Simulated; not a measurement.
**Charge state −1 of V_O-C_P in YPO4 (I4_1/amd)**

Wanted: the geometry of V_O-C_P at charge −1 in YPO4 (I4_1/amd), and the states that it brings. We take a cell of 48 host atoms with 1 site emptied and C put on another atom's site.

Method: plane-wave PAW DFT, PBEsol; relaxation and single points of a defect supercell at fixed charge in a uniform background.

**1. Starting point**

The cell holds 47 atoms: 8 Y, 7 P, 1 C and 31 O. Its edges and angles: a = 9.138 Å, b = 9.138 Å, c = 9.746 Å, α = 57.8°, β = 57.8°, γ = 64.5°. It derives from YPO4 (space group I4_1/amd). Nearest the centre at fractional (0.792, 0.379, 0.208): C12 at 0.77 Å, O27 at 1.88 Å, O36 at 1.98 Å, O43 at 1.98 Å, Y7 at 2.59 Å, Y3 at 3.02 Å, O20 at 3.05 Å, O30 at 3.05 Å. The cell carries charge −1.

Coordinates:

```xyz
47
Lattice="0.0000 6.8917 6.0014 6.8917 0.0000 6.0014 6.8917 6.8917 0.0000" Properties=species:S:1:pos:R:3 pbc="T T T"
Y     0.0000    0.0000    0.0000
Y     3.4458    3.4458    3.0007
Y     6.8917    6.8917    6.0014
Y    10.3375   10.3375    9.0021
Y    10.3375    6.8917    4.5010
Y     6.8917    3.4458    7.5017
Y     3.4458    6.8917    4.5010
Y     6.8917   10.3375    7.5017
P     6.8917    3.4458    4.5010
P    10.3375    6.8917    7.5017
P     6.8917   10.3375    4.5010
C     3.4458    6.8917    7.5017
P     3.4458    3.4458    0.0000
P     6.8917    6.8917    3.0007
P     3.4458    3.4458    6.0014
P     6.8917    6.8917    9.0021
O     6.8917    5.6828    2.0330
O    10.3375    9.1286    5.0337
O     6.8917    5.6828    8.0343
O     3.4458    9.1286    5.0337
O    11.5464    6.8917    6.5340
O     1.2089    3.4458    3.5333
O     8.1006   10.3375    9.5347
O     5.6828    3.4458    3.5333
O     9.1286    6.8917    6.5340
O    12.5744   10.3375    9.5347
O     2.2369    6.8917    6.5340
O    10.3375    4.6547    5.0337
O     6.8917    8.1006    2.0330
O     3.4458    4.6547    5.0337
O     6.8917    8.1006    8.0343
O     9.1286    3.4458    6.9691
O     5.6828    6.8917    3.9684
O     9.1286   10.3375    6.9691
O     5.6828    6.8917    9.9698
O     3.4458    1.2089    2.4680
O     6.8917    4.6547    5.4687
O    10.3375    8.1006    8.4694
O     6.8917   11.5464    5.4687
O     6.8917    2.2369    5.4687
O     3.4458    5.6828    2.4680
O     6.8917    9.1286    5.4687
O    10.3375   12.5744    8.4694
O     8.1006    6.8917    3.9684
O     4.6547    3.4458    6.9691
O     8.1006    6.8917    9.9698
O     4.6547   10.3375    6.9691
```

Screening for the image-charge correction: ε∞ = (3.21, 3.21, 3.63), ε0 = (8.66, 8.66, 9.87), computed on the host (DFPT, PBEsol).

The cell's shortest repeat is 9.1 Å.

**2. Geometry, PBEsol**

Each atom starts 0.05 Å or so off its site in a random direction: a symmetric start keeps its symmetry, and would miss off-centre moves and Jahn–Teller distortions. Forces are taken at the zone centre alone. The cell holds 1 electron more than the neutral one, with a uniform background that keeps it neutral on the whole.

Input file qm1.relax/input.yaml:

```yaml
crystal:
  lattice:
    - [0.0, 6.89167327, 6.00136869]
    - [6.89167327, 0.0, 6.00136869]
    - [6.89167327, 6.89167327, 0.0]
  atoms:
    - { symbol: "Y", position: [0.0, 0.0, 0.0] }
    - { symbol: "Y", position: [0.25, 0.25, 0.25] }
    - { symbol: "Y", position: [0.5, 0.5, 0.5] }
    - { symbol: "Y", position: [0.75, 0.75, 0.75] }
    - { symbol: "Y", position: [0.125, 0.625, 0.875] }
    - { symbol: "Y", position: [0.375, 0.875, 0.125] }
    - { symbol: "Y", position: [0.625, 0.125, 0.375] }
    - { symbol: "Y", position: [0.875, 0.375, 0.625] }
    - { symbol: P, position: [0.125, 0.625, 0.375] }
    - { symbol: P, position: [0.375, 0.875, 0.625] }
    - { symbol: P, position: [0.625, 0.125, 0.875] }
    - { symbol: P, position: [0.875, 0.375, 0.125] }
    - { symbol: P, position: [0.0, 0.0, 0.5] }
    - { symbol: P, position: [0.25, 0.25, 0.75] }
    - { symbol: P, position: [0.5, 0.5, 0.0] }
    - { symbol: P, position: [0.75, 0.75, 0.25] }
    - { symbol: O, position: [0.0816684, 0.25708385, 0.74291615] }
    - { symbol: O, position: [0.3316684, 0.50708385, 0.99291615] }
    - { symbol: O, position: [0.5816684, 0.75708385, 0.24291615] }
    - { symbol: O, position: [0.8316684, 0.00708385, 0.49291615] }
    - { symbol: O, position: [0.2066684, 0.88208385, 0.7933316] }
    - { symbol: O, position: [0.4566684, 0.13208385, 0.0433316] }
    - { symbol: O, position: [0.7066684, 0.38208385, 0.2933316] }
    - { symbol: O, position: [0.9566684, 0.63208385, 0.5433316] }
    - { symbol: O, position: [0.13208385, 0.4566684, 0.36791615] }
    - { symbol: O, position: [0.38208385, 0.7066684, 0.61791615] }
    - { symbol: O, position: [0.63208385, 0.9566684, 0.86791615] }
    - { symbol: O, position: [0.88208385, 0.2066684, 0.11791615] }
    - { symbol: O, position: [0.00708385, 0.8316684, 0.6683316] }
    - { symbol: O, position: [0.25708385, 0.0816684, 0.9183316] }
    - { symbol: O, position: [0.50708385, 0.3316684, 0.1683316] }
    - { symbol: O, position: [0.75708385, 0.5816684, 0.4183316] }
    - { symbol: O, position: [0.1683316, 0.99291615, 0.3316684] }
    - { symbol: O, position: [0.4183316, 0.24291615, 0.5816684] }
    - { symbol: O, position: [0.6683316, 0.49291615, 0.8316684] }
    - { symbol: O, position: [0.9183316, 0.74291615, 0.0816684] }
    - { symbol: O, position: [0.0433316, 0.36791615, 0.13208385] }
    - { symbol: O, position: [0.2933316, 0.61791615, 0.38208385] }
    - { symbol: O, position: [0.5433316, 0.86791615, 0.63208385] }
    - { symbol: O, position: [0.7933316, 0.11791615, 0.88208385] }
    - { symbol: O, position: [0.11791615, 0.7933316, 0.2066684] }
    - { symbol: O, position: [0.36791615, 0.0433316, 0.4566684] }
    - { symbol: O, position: [0.61791615, 0.2933316, 0.7066684] }
    - { symbol: O, position: [0.86791615, 0.5433316, 0.9566684] }
    - { symbol: O, position: [0.24291615, 0.4183316, 0.75708385] }
    - { symbol: O, position: [0.49291615, 0.6683316, 0.00708385] }
    - { symbol: O, position: [0.74291615, 0.9183316, 0.25708385] }
    - { symbol: O, position: [0.99291615, 0.1683316, 0.50708385] }
  supercell: [1, 1, 1]
  defects: [{ vacancy: 22 }, { substitution: { at: 11, symbol: C } }]
total_charge: -1
basis:
  ecutwfc: 420
  xc_grid: 2
hamiltonian:
  xc: pbesol
kpoints:
  mp_grid: { grid: [1, 1, 1] }
scf:
  occupations: { method: fixed }
  max_iter: 60
output:
  forces: true
  charged_corrections:
    epsilon: [3.21, 3.21, 3.63]
    static_epsilon: [8.66, 8.66, 9.87]
    defect_position: [0.791602, 0.378926, 0.208398]
relax:
  f_tol: 0.02
  max_steps: 80
  random_displacement: { amplitude: 0.05, seed: 9403 }
checkpoint:
  write: "../qm1.relax.run"
  compress: false
  write_wavefunctions: true
  write_every: 100000
```

Launch:

```
> dft run input.yaml --threads 2 --pin off --max-ram 3768MiB --backend cpu --events-out ev --progress --plain --runs-dir out
```

Numbers of over 12 decimals in the logs are rounded to 6 here.

Log:

```text
[... repeated set-up lines and file paths are left out, and long positions are rounded to six places ...]
Engine: dft, aarch64-unknown-linux-gnu
Pseudopotentials: kind: paw
Pseudopotential: Y, paw, valence charge 11, recommended cutoff 420 eV (normal), Y.paw
Pseudopotential: P, paw, valence charge 5, recommended cutoff 420 eV (normal), P.paw
Pseudopotential: C, paw, valence charge 4, recommended cutoff 420 eV (normal), C.paw
Pseudopotential: O, paw, valence charge 6, recommended cutoff 420 eV (normal), O.paw
Functional definition: PBEsol
  exchange = pbesol_x
  correlation = pbesol_c
Crystal: 47 atoms, lattice volume = 570.072 Å³
Basis set: ecut = 420 eV, 11153 PW (Γ), exchange–correlation on 128×128×144 points (8 copies of the dense FFT grid, shifted against one another)
Bands: 204, of which v1, the nominal top of the filled ones, is band 157 counted from 1 (156 counted from 0)
Symmetry: 1 space group operations
k-points: 1
Non-local potential: Y, projectors of the file, l = 0: 3, l = 1: 2, l = 2: 2, l = 3: 1
Non-local potential: P, projectors of the file, l = 0: 2, l = 1: 2, l = 2: 2
Non-local potential: C, projectors of the file, l = 0: 2, l = 1: 2, l = 2: 1
Non-local potential: O, projectors of the file, l = 0: 2, l = 1: 2, l = 2: 1
PAW form: soft (Blöchl's): semilocal exchange-correlation on the pseudo side does not see the compensation charge
PAW frozen core: Y, regenerated for the run's functional, and the local potential with it (the file was generated under x = pbe(κ = 0.804, μ = 0.219515), c = pbe(β = 0.066725))
PAW frozen core: P, regenerated for the run's functional, and the local potential with it (the file was generated under x = pbe(κ = 0.804, μ = 0.219515), c = pbe(β = 0.066725))
PAW frozen core: C, regenerated for the run's functional, and the local potential with it (the file was generated under x = pbe(κ = 0.804, μ = 0.219515), c = pbe(β = 0.066725))
PAW frozen core: O, regenerated for the run's functional, and the local potential with it (the file was generated under x = pbe(κ = 0.804, μ = 0.219515), c = pbe(β = 0.066725))
PAW one-centre angular grid: Y, 590 points (default); XC on 64 Gauss nodes
PAW one-centre angular grid: P, 110 points (default); XC on 64 Gauss nodes
PAW one-centre angular grid: C, 110 points (default); XC on 64 Gauss nodes
PAW one-centre angular grid: O, 110 points (default); XC on 64 Gauss nodes
Initial density: superposition of atomic densities (neutral atoms scaled as one to the charged cell's electrons: chi_scale 0, normalization atom), corrected by the library's trained network
Initial wavefunctions: pseudopotential atomic-orbital guess
Functional: x = pbesol(κ = 0.804, μ = 0.123457), c = pbesol(β = 0.046)
SCF iter   1: F=—  HF=-53224.021008 eV  |F-HF|=—  |Δ(HF+E_count)|=         —  Δρ=2.40e-2  dr2=4.01e0  ethr=1.77e-3  ⟨swp⟩=6.0  Hψ=793  notcnv=0  defer=45
preconditioner: auto → Resta (q_TF=auto, 2.470 Å⁻¹)  ε∞=3.7  [insulator: Δε(μ)=3.101 eV  Ē_g=16.301 eV  n_scr=152 (ndim 8)  ℏωp=26.8 eV  f_vac=0.038  ε∞_Penn≈3.7]
SCF iter   2: F=—  HF=-53222.970306 eV  |F-HF|=—  |Δ(HF+E_count)|=    1.05e0  Δρ=6.72e-3  dr2=4.57e-1  ethr=1.28e-3  ⟨swp⟩=3.0  Hψ=310  notcnv=0  defer=45
SCF iter   3: F=—  HF=-53222.868147 eV  |F-HF|=—  |Δ(HF+E_count)|=   1.02e-1  Δρ=3.42e-3  dr2=1.63e-1  ethr=1.46e-4  ⟨swp⟩=4.0  Hψ=218  notcnv=0  defer=45
SCF iter   4: F=—  HF=-53222.817998 eV  |F-HF|=—  |Δ(HF+E_count)|=   5.01e-2  Δρ=1.27e-3  dr2=9.49e-3  ethr=5.20e-5  ⟨swp⟩=4.0  Hψ=313  notcnv=0  defer=45
SCF iter   5: F=—  HF=-53222.818763 eV  |F-HF|=—  |Δ(HF+E_count)|=   7.65e-4  Δρ=8.24e-4  dr2=3.39e-3  ethr=3.02e-6  ⟨swp⟩=3.0  Hψ=319  notcnv=0  defer=45
SCF iter   6: F=—  HF=-53222.818407 eV  |F-HF|=—  |Δ(HF+E_count)|=   3.56e-4  Δρ=1.94e-4  dr2=2.88e-4  ethr=1.08e-6  ⟨swp⟩=2.0  Hψ=262  notcnv=0  defer=45
SCF iter   7: F=—  HF=-53222.818456 eV  |F-HF|=—  |Δ(HF+E_count)|=   4.88e-5  Δρ=9.36e-5  dr2=4.60e-5  ethr=9.17e-8  ⟨swp⟩=3.0  Hψ=306  notcnv=0  defer=45
SCF iter   8: F=-53222.818470 eV  HF=-53222.818468 eV  |F-HF|=2.24e-6  |Δ(HF+E_count)|=   1.15e-5  Δρ=2.53e-5  dr2=4.09e-6  ethr=3.18e-9  ⟨swp⟩=6.0  Hψ=671  notcnv=0
SCF 1 converged in 8 iterations: F = -53222.818470 eV  dr2 = 4.09e-6
  greatest PAW one-centre occupation: 0.993 electrons in one spin orbital (limit 2), on the Y atom at site 7 (counted from 0), in its partial waves of l = 0
relax step   1: F+E_penalty+E_count = -53222.81846976 eV  Δ(F+E_penalty+E_count) = +0.000e0 eV  max|allowed force component| = 4.860e0 eV/Å  Δτ_max = 0.0000 Å  (8 SCF iters, dr2 threshold 1.00e-5 eV, accepted)
[... the SCF cycles and remarks between the steps are left out from here to the last step ...]
relax step   2: F+E_penalty+E_count = -53224.48347937 eV  Δ(F+E_penalty+E_count) = -1.665e0 eV  max|allowed force component| = 3.161e0 eV/Å  Δτ_max = 0.1923 Å  (7 SCF iters, dr2 threshold 1.00e-4 eV, accepted)
relax step   3: F+E_penalty+E_count = -53225.19227523 eV  Δ(F+E_penalty+E_count) = -7.088e-1 eV  max|allowed force component| = 1.279e0 eV/Å  Δτ_max = 0.2000 Å  (6 SCF iters, dr2 threshold 1.00e-4 eV, accepted)
relax step   4: F+E_penalty+E_count = -53225.19182359 eV  Δ(F+E_penalty+E_count) = +4.516e-4 eV  max|allowed force component| = 9.665e-1 eV/Å  Δτ_max = 0.1173 Å  (6 SCF iters, dr2 threshold 1.00e-4 eV, rejected (line search))
relax step   5: F+E_penalty+E_count = -53225.32657840 eV  Δ(F+E_penalty+E_count) = -1.343e-1 eV  max|allowed force component| = 8.035e-2 eV/Å  Δτ_max = 0.0574 Å  (8 SCF iters, accepted)
relax step   6: F+E_penalty+E_count = -53225.33022943 eV  Δ(F+E_penalty+E_count) = -3.651e-3 eV  max|allowed force component| = 3.292e-2 eV/Å  Δτ_max = 0.0141 Å  (6 SCF iters, dr2 threshold 4.03e-7 eV, accepted)
SCF iter   1: F=—  HF=-53225.329211 eV  |F-HF|=—  |Δ(HF+E_count)|=         —  Δρ=2.21e-4  dr2=1.91e-4  ethr=3.45e-7  ⟨swp⟩=5.0  Hψ=463  notcnv=0  defer=45
SCF iter   2: F=—  HF=-53225.329166 eV  |F-HF|=—  |Δ(HF+E_count)|=   4.59e-5  Δρ=1.11e-4  dr2=3.98e-5  ethr=6.09e-8  ⟨swp⟩=2.0  Hψ=299  notcnv=0  defer=45
SCF iter   3: F=—  HF=-53225.330364 eV  |F-HF|=—  |Δ(HF+E_count)|=   1.20e-3  Δρ=4.24e-5  dr2=8.98e-6  ethr=1.27e-8  ⟨swp⟩=2.0  Hψ=311  notcnv=0  defer=45
SCF iter   4: F=—  HF=-53225.330362 eV  |F-HF|=—  |Δ(HF+E_count)|=   1.80e-6  Δρ=9.29e-6  dr2=3.92e-7  ethr=2.86e-9  ⟨swp⟩=3.0  Hψ=284  notcnv=0  defer=45
SCF iter   5: F=-53225.330362 eV  HF=-53225.330362 eV  |F-HF|=3.03e-8  |Δ(HF+E_count)|=   2.68e-8  Δρ=4.14e-6  dr2=7.55e-8  ethr=3.18e-11  ⟨swp⟩=5.0  Hψ=674  notcnv=0
SCF 7 converged in 5 iterations: F = -53225.330362 eV  dr2 = 7.55e-8
relax step   7: F+E_penalty+E_count = -53225.33036244 eV  Δ(F+E_penalty+E_count) = -1.330e-4 eV  max|allowed force component| = 8.434e-3 eV/Å  Δτ_max = 0.0025 Å  (5 SCF iters, accepted)
NSCF: frozen V_eff on 1 k-points
the band table was solved once a step of the walk had ended and its energy, with any forces and stress, was formed, with the checks that follow a solve (1044 applications of the Hamiltonian). They found nothing against the state; [...]
SCF converged after 5 iterations
Free energy (F): -53225.330362 eV
Harris-Foulkes:  -53225.330362 eV  (|F-HF|=3.03e-8)
Internal energy: -53225.330362 eV  (E = F + TS)
E sigma→0 (E₀):  -53225.330362 eV
Fermi energy:    9.569698 eV
--- Per-component energies (eV) ---
  E_band       = -1263.462795
  E_kinetic    = 8575.627652
  E_local      = -17006.966225  (includes V_loc(G=0)·N_el)
  E_nonlocal   = 2148.082237
  E_hartree    = 5830.095935
  E_xc         = -4147.828910
  E_vxc        = -5021.102000  (∫ρ·V_xc dr)
  E_paw        = -30896.911508  (= ΣΔE_a)
  E_vpaw       = -1619.376847  (= ΣTr[D̂ρ^β])
  E_aug_tail   = 0.077915  (compensation charges beyond the density's cutoff)
  E_ewald      = -17730.135340
  E_core_change = 2.627880  (= ΣΔE_core)
  E_smearing   = -0.000000  (= −TS)
  E_closure    = 0.000000  (closes the sum)
  E_deformation_potential = -16.035314  (in the stress; not in F)
  Σ components = -53225.330362   (vs F -53225.330362, Δ=0.00e0)
--- Forces (eV/Å), atoms counted from 1 ---
  atom   1  Y      0.00007305    -0.00003111     0.00134096
  atom   2  Y      0.00044427     0.00306222     0.00198692
  atom   3  Y      0.00080403    -0.00007125    -0.00011669
  [... 3 atoms left out ...]
  atom   7  Y      0.00369378    -0.00007515    -0.00312894
  [... 4 atoms left out ...]
  atom  12  C     -0.00137183    -0.00020784    -0.00536636
  [... 6 atoms left out ...]
  atom  19  O     -0.00030873     0.00059291     0.00111347
  atom  20  O     -0.00023189    -0.00291789     0.00262675
  [... 6 atoms left out ...]
  atom  27  O     -0.00203005    -0.00049083    -0.00387025
  [... 2 atoms left out ...]
  atom  30  O     -0.00029548     0.00264588     0.00220789
  atom  31  O     -0.00014782    -0.00026441     0.00110113
  [... 4 atoms left out ...]
  atom  36  O      0.00131057    -0.00489036    -0.00016315
  [... 6 atoms left out ...]
  atom  43  O      0.00017723     0.00436638    -0.00040427
  [... 4 atoms left out ...]
  max |Σ_I F_I| component: 9.09e-5 eV/Å
--- Charged-cell corrections in eV (Makov–Payne, q = -1.000 e, ε = [8.660, 8.660, 9.870]) ---
  F (periodic)     = -53225.330362  (uncorrected; the corrections below are reported, never added to it)
  E_corr1          = +0.277225  (monopole, q²α_M/2ε̄L, of the cell on which ε is isotropic)
  F Makov-Payne    = -53225.053138  (F + E_corr1; no measured alignment; for a localised charge, not one spread in a band: unchecked)
  no potential alignment in this run, which stands beside a crystal: run the host's input off dft write-host-input, and read the two finished runs by dft place-levels (neither reads a slab, a wire or a sheet, whose cell leaves a vacuum)
--- Band table (eV) ---
  k-point 0: bands = ["-33.5722", "-33.5705", "-33.5265", "-33.3752", [... 196 left out ...] "15.8102", "15.8379", "16.0103", "16.0398"]
--- Relaxed structure (7 steps of the walk, 6 accepted, 0 SCFs on fresh bases) ---
  F+E_penalty+E_count = -53225.33036244 eV   max|allowed force component| = 8.434e-3 eV/Å
  atoms:
    - { symbol: Y, position: [-0.000552, 0.009094, 0.000696] }
    - { symbol: Y, position: [0.236981, 0.251958, 0.246650] }
    - { symbol: Y, position: [0.498338, 0.504858, 0.501803] }
    [... 3 atoms left out ...]
    - { symbol: Y, position: [0.639012, 0.136602, 0.361141] }
    [... 4 atoms left out ...]
    - { symbol: C, position: [0.872407, 0.369837, 0.127763] }
    [... 6 atoms left out ...]
    - { symbol: O, position: [0.581932, 0.756012, 0.243179] }
    - { symbol: O, position: [0.830295, 0.003050, 0.498344] }
    [... 6 atoms left out ...]
    - { symbol: O, position: [0.884483, 0.216851, 0.115678] }
    [... 2 atoms left out ...]
    - { symbol: O, position: [0.501813, 0.331553, 0.169855] }
    - { symbol: O, position: [0.756964, 0.580977, 0.418210] }
    [... 4 atoms left out ...]
    - { symbol: O, position: [0.031567, 0.360211, 0.133340] }
    [... 6 atoms left out ...]
    - { symbol: O, position: [0.866800, 0.524972, 0.968624] }
    [... 4 atoms left out ...]
```

It took 35 s on 2 threads of Arm Neoverse V2, shared host; peak memory 0.76 GiB; 68 s of CPU time.

Step by step:

| step | energy less that of the first step (eV) | largest force component (eV/Å) |
| --- | --- | --- |
| 1 | 0.0000 | 4.8600 |
| 2 | -1.6650 | 3.1611 |
| 3 | -2.3738 | 1.2791 |
| 4 | -2.3734 | 0.9665 |
| 5 | -2.5081 | 0.0803 |
| 6 | -2.5118 | 0.0329 |
| 7 | -2.5119 | 0.0084 |

Relaxation step 4 was tried and not accepted.

The atoms that moved most (Å, from the sites as typed, ahead of the random displacement, the mean shift of all atoms taken out):

| atom | dx | dy | dz | length |
| --- | --- | --- | --- | --- |
| Y7 | -0.013 | 0.000 | 0.162 | 0.162 |
| Y5 | 0.009 | 0.000 | -0.148 | 0.148 |
| O43 | -0.041 | 0.074 | -0.109 | 0.138 |
| O36 | -0.042 | -0.073 | -0.109 | 0.138 |
| Y4 | -0.007 | 0.114 | -0.059 | 0.128 |
| Y2 | -0.007 | -0.114 | -0.059 | 0.128 |
| O27 | 0.057 | 0.000 | 0.083 | 0.101 |
| O33 | -0.013 | 0.000 | 0.097 | 0.098 |

The largest force component ends at 0.0084 eV/Å, within the tolerance of 0.02 eV/Å. The energy fell by 2.51 eV, counted from the randomly displaced start.

The atoms nearest to the centre after the run:

| atom | distance (Å) |
| --- | --- |
| C12 | 0.753 |
| O27 | 1.804 |
| O43 | 1.862 |
| O36 | 1.863 |
| Y7 | 2.449 |
| Y3 | 3.059 |
| O30 | 3.093 |
| O20 | 3.094 |

(Continued in part 2 of 2.)

[Logs are printed without paths, hosts, clocks, repeated set-up lines and the standing remarks that a program may print on its own settings, such as how far it seeks lower states.]

[Hosts, paths, dates, database ids (printed as entryN), source tags and the programs' standing remarks are cut or masked in the printed files.]

[A defect's name tells the site on which it was built; relaxed atoms can leave that site.]

[For some hosts the program warned that the k-mesh of the response run may be too coarse for force constants and the static dielectric constant; such warnings are not shown here.]
